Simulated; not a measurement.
# The GaAs/GaP superlattice along [001]: levels across the interface

Wanted: how the levels line up in the GaAs/GaP superlattice along [001].

Method: DFT, LDA, plane-wave PAW, scalar-relativistic; PAW set soft_1.

Most raw output is cut from this account.

### Step 1. Starting point

The cell holds 16 atoms: 8 Ga, 4 As and 4 P. Cell: a = 3.998 Å, b = 3.998 Å, c = 21.761 Å, α = 90.0°, β = 90.0°, γ = 90.0°. It derives from GaAs and GaP. How the cell was made: superlattice; lower half GaAs; upper half GaP; 8 atomic planes a side; in-plane lattice 5.6537 Å as the cubic edge; in-plane lattice (Å): 5.6537. The structure's axis is c.

Coordinates:

```cif
data_structure
_symmetry_space_group_name_H-M 'P 1'
_symmetry_Int_Tables_number 1
_cell_length_a 3.9978
_cell_length_b 3.9978
_cell_length_c 21.7614
_cell_angle_alpha 90.000
_cell_angle_beta 90.000
_cell_angle_gamma 90.000
_cell_volume 347.79
loop_
_atom_site_label
_atom_site_type_symbol
_atom_site_fract_x
_atom_site_fract_y
_atom_site_fract_z
_atom_site_occupancy
Ga1 Ga 0.00000 0.00000 0.00000 1
As2 As 0.50000 0.00000 0.06495 1
Ga3 Ga 0.50000 0.50000 0.12990 1
As4 As 0.00000 0.50000 0.19485 1
Ga5 Ga 0.00000 0.00000 0.25980 1
As6 As 0.50000 0.00000 0.32476 1
Ga7 Ga 0.50000 0.50000 0.38971 1
As8 As 0.00000 0.50000 0.45466 1
Ga9 Ga 0.00000 0.00000 0.51961 1
P10 P 0.50000 0.00000 0.57966 1
Ga11 Ga 0.50000 0.50000 0.63971 1
P12 P 0.00000 0.50000 0.69976 1
Ga13 Ga 0.00000 0.00000 0.75980 1
P14 P 0.50000 0.00000 0.81985 1
Ga15 Ga 0.50000 0.50000 0.87990 1
P16 P 0.00000 0.50000 0.93995 1
```

### Step 2. Relaxation

Atoms near a foreign or missing neighbour move off the ideal sites, so they are relaxed first.

input.yaml

```yaml
crystal:
  lattice:
    - [3.9977696088, 0.0, 0.0]
    - [0.0, 3.9977696088, 0.0]
    - [0.0, 0.0, 21.76136]
  atoms:
    - { symbol: Ga, position: [0.0, 0.0, 0.0] }
    - { symbol: As, position: [0.5, 0.0, 0.0649511336] }
    - { symbol: Ga, position: [0.5, 0.5, 0.1299022671] }
    - { symbol: As, position: [0.0, 0.5, 0.1948534007] }
    - { symbol: Ga, position: [0.0, 0.0, 0.2598045343] }
    - { symbol: As, position: [0.5, 0.0, 0.3247556678] }
    - { symbol: Ga, position: [0.5, 0.5, 0.3897068014] }
    - { symbol: As, position: [0.0, 0.5, 0.454657935] }
    - { symbol: Ga, position: [0.0, 0.0, 0.5196090686] }
    - { symbol: P, position: [0.5, 0.0, 0.579657935] }
    - { symbol: Ga, position: [0.5, 0.5, 0.6397068014] }
    - { symbol: P, position: [0.0, 0.5, 0.6997556678] }
    - { symbol: Ga, position: [0.0, 0.0, 0.7598045343] }
    - { symbol: P, position: [0.5, 0.0, 0.8198534007] }
    - { symbol: Ga, position: [0.5, 0.5, 0.8799022671] }
    - { symbol: P, position: [0.0, 0.5, 0.9399511336] }
kpoints:
  mp_grid: { grid: [6, 6, 2] }
scf:
  occupations: { method: fermi_dirac, width: 0.02 }
  n_extra_bands: 16
hamiltonian:
  xc: lda
  pseudopotentials: { kind: paw, paw: { folder: soft_1 }, xc_functional: pbe }
output:
  forces: true
relax:
  f_tol: 0.03
  max_steps: 40
  cell: { fix: [a, b, angles] }
```

Command:

```console
$ dft run input.yaml --threads 4 --pin off --max-ram 11264MiB --backend cpu --events-out ev --progress --plain --runs-dir out
```

Wall time 56 s (4 threads of Arm Neoverse V2, shared host); peak memory 1.3 GiB; 3.7 min of CPU time.

The steps of the relaxation:

```
step  energy less that of the first step (eV)  largest force component (eV/Å)  pressure (GPa)  volume (Å³)
   1                                   0.0000                          0.0560           -3.43       347.79
   2                                  -0.0371                          0.0277           -2.27       341.81
  3*                                  -0.0363                          0.0278           -2.27       341.81
```

Relaxation steps marked * repeat the geometry before them on a plane-wave basis chosen anew for their cell, so energy and pressure can jump there.

Forces are held to the 8 operations that the run works with; a distortion that breaks them can't arise in this run.

```
     cell as run  before   after  change
           a (Å)   3.998   3.998  +0.0 %
           b (Å)   3.998   3.998  +0.0 %
           c (Å)  21.761  21.387  -1.7 %
volume (Å³/atom)   21.74   21.36  -1.7 %
```

The atoms that moved most (Å, as changes of fractional coordinates times the final cell):

```
atom     dx     dy      dz  length
 Ga9  0.000  0.000  -0.018   0.018
 Ga1  0.000  0.000   0.018   0.018
 As8  0.000  0.000  -0.013   0.013
 As2  0.000  0.000   0.013   0.013
 P10  0.000  0.000  -0.012   0.012
 P16  0.000  0.000   0.012   0.012
Ga15  0.000  0.000   0.007   0.007
Ga11  0.000  0.000  -0.007   0.007
```

Numbers from this step:

- free energy: -51659.9497 eV
- Fermi energy: 7.792 eV
- gap by band count: 0.6968 eV
- symmetry operations: 8
- pressure: -2.273 GPa

The relaxation ends with a largest force component of 0.028 eV/Å.

### Step 3. Layer-resolved bands, DOS and potential

The main run: states along the in-plane path, weighed by the side they lie on, with the projected DOS and the planar potential.

input.yaml

```yaml
crystal:
  lattice:
    - [3.9977696088, 0.0, 0.0]
    - [0.0, 3.9977696088, 0.0]
    - [0.0, 0.0, 21.38701316]
  atoms:
    - { symbol: Ga, position: [0.0, 0.0, 0.000831971] }
    - { symbol: As, position: [0.5, 0.0, 0.0655510219] }
    - { symbol: Ga, position: [0.5, 0.5, 0.1302105923] }
    - { symbol: As, position: [0.0, 0.5, 0.1950030171] }
    - { symbol: Ga, position: [0.0, 0.0, 0.2598045343] }
    - { symbol: As, position: [0.5, 0.0, 0.3246060515] }
    - { symbol: Ga, position: [0.5, 0.5, 0.3893984762] }
    - { symbol: As, position: [0.0, 0.5, 0.4540580467] }
    - { symbol: Ga, position: [0.0, 0.0, 0.5187770975] }
    - { symbol: P, position: [0.5, 0.0, 0.5790743487] }
    - { symbol: Ga, position: [0.5, 0.5, 0.6393888107] }
    - { symbol: P, position: [0.0, 0.5, 0.6995958333] }
    - { symbol: Ga, position: [0.0, 0.0, 0.7598045343] }
    - { symbol: P, position: [0.5, 0.0, 0.8200132353] }
    - { symbol: Ga, position: [0.5, 0.5, 0.8802202578] }
    - { symbol: P, position: [0.0, 0.5, 0.9405347198] }
kpoints:
  mp_grid: { grid: [6, 6, 2] }
scf:
  occupations: { method: fermi_dirac, width: 0.02 }
  n_extra_bands: 18
hamiltonian:
  xc: lda
  pseudopotentials: { kind: paw, paw: { folder: soft_1 }, xc_functional: pbe }
output:
  forces: true
  stress: true
  write_potential: true
  volumetric_format: []
  dos:
    projected: true
    de: 0.05
    e_range: [-30, 12]
    nscf_kmesh: { grid: [10, 10, 2] }
    method: { smearing: { sigma: 0.1, scheme: gaussian } }
  eigenstates:
    kpoints:
      - [0.5, 0.5, 0.0]
      - [0.46428571, 0.46428571, 0.0]
      - [0.42857143, 0.42857143, 0.0]
      - [0.39285714, 0.39285714, 0.0]
      - [0.35714286, 0.35714286, 0.0]
      - [0.32142857, 0.32142857, 0.0]
      # [... 26 more points ...]
      - [0.5, 0.4, 0.0]
      - [0.5, 0.45, 0.0]
    e_range: [-8.0, 6.0]
    unfold:
      supercell_matrix: [[1, 0, 0], [0, 1, 0], [0, 0, 1]]
      layers: { axis: 3, edges: [0.13485, 0.3198, 0.63976, 0.8198] }
```

Wall time 1.9 min (4 threads); peak memory 1.8 GiB.

This step gave:

| Property | Result |
| --- | --- |
| gap on the k-mesh | 0.6968 eV |
| zero of energy | valence-band maximum |
| share of occupied states in no projected shell | 0.002 of the occupied states in the window |

A(k,E), total over k along the path and E. Zero: valence-band maximum.

Ten even steps from '_' (0.2 eV⁻¹) to '@' (12.1 eV⁻¹), each cell a mean:
```
..--..::++==--****++++++++========--::______________..----==..__----..
%%==----++==**====##**==::----::..::..______....__..::::==--::__..--%%
::----==::--......::****++==--==++==----::::::------==**==++****++==::
::--==--::......____..====------==++========--====--::..__..::====--::
::::......____________..==========--------==--....::..__________..::::
________________________..--==--....__________..::____________________
__________________________......______________________________________
____________________..::--------::::....______________________________
________________..::------==--==========--::......____________________
____________..--++==--::----------::::--==********++--..______________
__________::++==::..--==------::::----++**++****++******++::__________
____..--**##==------::..--**++**====--::--==--==****++====****::..____
++**##%%==::::--::--==++++======++----::::::--::..::++++----++@@@@**++
@@%%##++==--....::====++====--====++----::::......::::++%%++----++%%@@
**++==::::--====++++++::....::....::--....____........__::++**++++****
....::====----====::__..::::..::::__..--..::________________..::::....
__________....::..__..::__________::____::__..________________________
__________..::....::..______________::____::__..______________________
________..::..::::______..........____::..__::..::::::::..____________
______::--::::....::::....______....::..::::::--------======::..______
--==**++==------::..........__........::----====------====++##%%++==--
****==--::..__________________________________........______..::==****
```
Columns: k along the path (Å⁻¹) from 0 to 2.68; rows upwards: E (eV) from -7.36 to 3.46.

A(k,E), GaAs middle over k along the path and E. Zero: valence-band maximum.

Ten even steps from '_' (0.04 eV⁻¹) to '@' (2.46 eV⁻¹), each cell a mean:
```
..::..::====::==--==++====------==--..______________..::::--____::--..
##==----====++----==**==::::--::..::______________..::..--::::____::##
::--::--::::........--##++==--==++------::::::::::::--======++++==--::
::--==--::....________::++==--========----::::::::::..____..::====--::
::::......______________::--==--::......::::::..__..____________..::::
__________________________..::..______________....____________________
____________________________..________________________________________
____________________..::----==----::::..______________________________
________________..::--------::----======--::::....____________________
____________..--====--::::::::::::..::::--++**##%%**--..______________
__________--==--::..::--::::--::::----==++==++==::==##**==::__________
____..--****==::::::....--++++++====----::::..::------====++**--..____
++**%%##--..::::::--==****++====++--::..____::::....--==----==%%@@**++
@@%%**====--....::======::......::==::::::............--**++--::==##@@
====--::::--====++==--______..____..--....____..________..::==++++====
__....::--::::::::..____..........__..::....__________________......__
____________..::..__....__________..____::__..________________________
__________..::____....______________..____::__..______________________
________..::......______..........____....__::..::::::....____________
______::--::::............______....::..::::::==========++==--..______
==++**++==--::::......................::::--====--------====**####++==
==--::....______________________________________..____________..::--==
```
Columns: k along the path (Å⁻¹) from 0 to 2.68; rows upwards: E (eV) from -7.36 to 3.46.

A(k,E), GaP middle over k along the path and E. Zero: valence-band maximum.

Ten even steps from '0' (0.04 eV⁻¹) to '9' (2.36 eV⁻¹), each cell a mean:
```
13124436844554445320000000133410331
74334463496322221220000001224320137
23342211127554344422111223464456542
22322110002532224433444443200123322
22110000000253234334333112000000122
00000000000025653100000110000000000
00000000000001210000000000000000000
00000000001222221110000000000000000
00000000122223233333200000000000000
00000003443243333233454322210000000
00000244213432322334557775344100000
00125742322135454432244577634652000
45675223234443334233333212542358754
87754311233455555644221111257323578
76311233456422222231200110002654467
12344445531122122113120000000023321
00001122101200000200201000000000000
00000121121000000020020100000000000
00001212100011111002102122221000000
00013221122110001222222333344310000
11453233211000000112345444445687311
77532210000000000000000111111113777
```
Columns: k along the path (Å⁻¹) from 0 to 2.68; rows upwards: E (eV) from -7.36 to 3.46.

Peaks of A(k,E) at the labelled points: for each region the eleven nearest the zero at most, each over 6 % of that point's highest, less those above the energy where the solved bands run out; weight and spread sum the levels within three half widths or 0.3 eV, so near peaks share levels. Peaks of the spectral function, the first 40 of 80 rows:

```
point    weight on  E (eV)  A (1/eV)  weight near the peak  rms spread of levels (eV)
    M        total   -7.02     10.93                     8                      0.139
    M        total   -3.68     9.106                    10                      0.222
    M        total   -3.26     17.75                    10                       0.16
    M        total   -2.74     9.955                     4                      0.016
    M        total    1.38      5.63                     4                       0.13
    M        total     1.6     5.719                     4                       0.13
    M        total    2.64     11.18                     8                      0.121
    M        total    2.82     11.17                     8                      0.121
    M  GaAs middle    -6.9     2.645                 1.426                      0.072
    M  GaAs middle   -3.24     3.608                  1.84                      0.113
    M  GaAs middle   -2.74     2.002                 0.803                      0.016
    M  GaAs middle    1.38     1.088                 0.769                       0.13
    M  GaAs middle     1.6     1.085                 0.769                       0.13
    M  GaAs middle    2.64     1.987                 1.423                      0.121
    M  GaAs middle    2.84     2.002                 1.423                      0.121
    M   GaP middle   -7.22     2.593                 1.497                      0.099
    M   GaP middle   -3.68      2.36                 1.992                      0.221
    M   GaP middle   -3.26      2.74                 1.808                       0.19
    M   GaP middle   -2.74     1.635                 0.655                      0.016
    M   GaP middle    1.38     0.954                 0.684                       0.13
    M   GaP middle     1.6     0.996                 0.684                       0.13
    M   GaP middle    2.64     2.131                 1.503                      0.119
    M   GaP middle    2.82     2.095                 1.503                      0.119
    Γ        total   -2.88     7.158                     6                      0.229
    Γ        total   -2.76     7.078                     4                      0.096
    Γ        total   -2.02     10.77                     6                      0.084
    Γ        total   -0.96     8.449                     4                      0.046
    Γ        total    -0.2     5.712                     3                      0.102
    Γ        total    0.74     7.365                     4                      0.135
    Γ        total    1.06     5.185                     6                      0.287
    Γ        total     1.5     5.752                     3                      0.144
    Γ        total    2.02     5.944                     4                      0.156
    Γ        total     2.3      5.62                     4                      0.156
    Γ        total    2.92     5.691                     4                       0.18
    Γ  GaAs middle   -2.72     1.862                 0.831                      0.038
    Γ  GaAs middle   -2.04     2.038                 1.131                      0.086
    Γ  GaAs middle   -0.98     1.346                 0.619                      0.045
    Γ  GaAs middle   -0.22     1.463                 0.759                      0.093
    Γ  GaAs middle    0.74     0.686                 0.371                      0.157
    Γ  GaAs middle     1.5     1.535                  0.77                      0.123
```

The DOS has structure finer than the step of the table below, so its rows give means over 1 eV, whole bins alone (the curve runs from -16.9 to 3.22 eV). Peaks (eV: height): total -15.0: 280; Ga 4p -3.2: 3.51, -2.3: 3.79, -1.7: 3.24, 2.4: 3.85; P 3p -6.7: 3.62, -3.2: 3.67, -2.4: 4.49, -1.7: 3.93; As 4p -6.6: 3.45, -3.7: 2.81, -2.3: 3.97, -1.7: 4.49; Ga 4s -11.2: 1.22, -6.7: 6.72, 2.3: 2.88.

The DOS by E, zero at the valence-band maximum; means over each step; 7 of 8 lines; values in states/eV/cell:

```
E (eV)   total   Ga 4p     P 3p    As 4p    Ga 4s   As 4s     P 3s
   -16       0       0        0        0        0       0        0
   -15    80.0  0.0919    0.106   0.0913   0.0223   0.221    0.176
   -14  6.8e-4       0        0        0        0       0        0
   -13   0.444  0.0427  0.00290  0.00628    0.153   0.170   0.0628
   -12    3.28   0.646   0.0582   0.0743    0.793    1.03    0.596
   -11    7.63    1.76    0.134    0.119     1.06    2.77     1.53
   -10    4.64    1.24   0.0623   0.0234    0.302   0.791     2.06
    -9       0  1.4e-5        0        0        0  5.8e-6   2.9e-5
    -8       0       0   2.4e-5        0   2.7e-5       0        0
    -7    6.21   0.463     1.50     1.24     2.72  0.0979    0.133
    -6    5.36   0.536     1.09     1.25     1.91   0.243    0.276
    -5    2.23   0.223    0.512    0.487    0.636   0.166    0.179
    -4    6.60    2.04     2.15     1.61    0.454   0.133    0.150
    -3    10.3    3.21     3.37     2.97    0.432   0.117    0.129
    -2    11.0    3.12     3.75     3.66    0.248  0.0705   0.0717
    -1    5.69    1.31     1.81     2.40   0.0694  0.0192   0.0249
     0   0.588  0.0905    0.178    0.308  0.00207  4.8e-4  0.00129
     1    1.23   0.394    0.161   0.0694    0.316  0.0854    0.120
     2    9.56    2.91     1.22     1.16     2.17   0.599    0.645
```

Simulated valence spectra by photon energy, shown to 13 eV, since a deeper line would dwarf them at some energies; the 100 % can be that line's tail at the edge; this run's widths, added to any smearing of the DOS itself: Gaussian 0.2 eV, Lorentzian 0.2 eV plus 0.05 an eV of depth. Table of intensity by binding energy, zero at the valence-band maximum; values in % of the maximum within 13 eV:

```
binding energy (eV)  21.2 eV  100 eV  1486.7 eV  8047.8 eV  9251.7 eV
               -1.0     1.91    2.26       2.46      0.971      0.916
               -0.5     3.05    2.70       3.22       1.30       1.22
                0.0     8.33    4.26       6.26       2.55       2.34
                0.5     30.2    10.1       18.6       7.59       6.87
                1.0     62.0    19.9       37.1       15.4       14.0
                1.5     88.4    29.0       53.7       23.3       21.2
                2.0     96.8    34.3       60.6       27.5       25.3
                2.5     99.1    36.4       64.0       30.4       28.1
                3.0     84.9    33.3       58.9       30.8       28.9
                3.5     69.4    28.8       50.9       28.1       26.5
                4.0     51.5    25.1       41.4       24.5       23.4
                4.5     22.2    15.5       26.5       20.6       20.2
                5.0     18.5    15.1       28.2       25.1       24.9
                5.5     21.4    17.6       34.8       32.6       32.4
                6.0     30.7    23.7       50.4       49.6       49.3
                6.5     45.8    33.0       74.5       76.3       76.0
                7.0     26.3    24.3       47.5       48.0       47.9
                7.5     7.67    12.9       18.4       15.3       15.2
                8.0     3.71    11.5       13.4       8.95       8.84
                8.5     2.63    12.7       14.0       8.60       8.47
                9.0     2.57    15.7       18.1       11.6       11.5
                9.5     4.12    23.2       31.3       22.9       22.5
               10.0     8.71    39.8       64.8       54.5       53.8
               10.5     11.4    52.8       95.5       92.9       92.6
               11.0     8.82    55.0       96.4       96.2       96.3
               11.5        -    54.4       81.0       73.5       73.5
               12.0        -    59.1       70.0       51.9       51.7
               12.5        -    72.8       67.1       34.2       33.8
```

[end of part 1 of 3]

[Logs are printed without paths, hosts, clocks, repeated set-up lines and the standing remarks that a program may print on its own settings, such as how far it seeks lower states.]

[Hosts, paths, dates, database ids (printed as entryN), source tags and the programs' standing remarks are cut or masked in the printed files.]

[Maps of the electrostatic potential energy from the program leave out the sawtooth potential of an applied field or a dipole correction, so their vacuum need not be flat; work functions include it.]
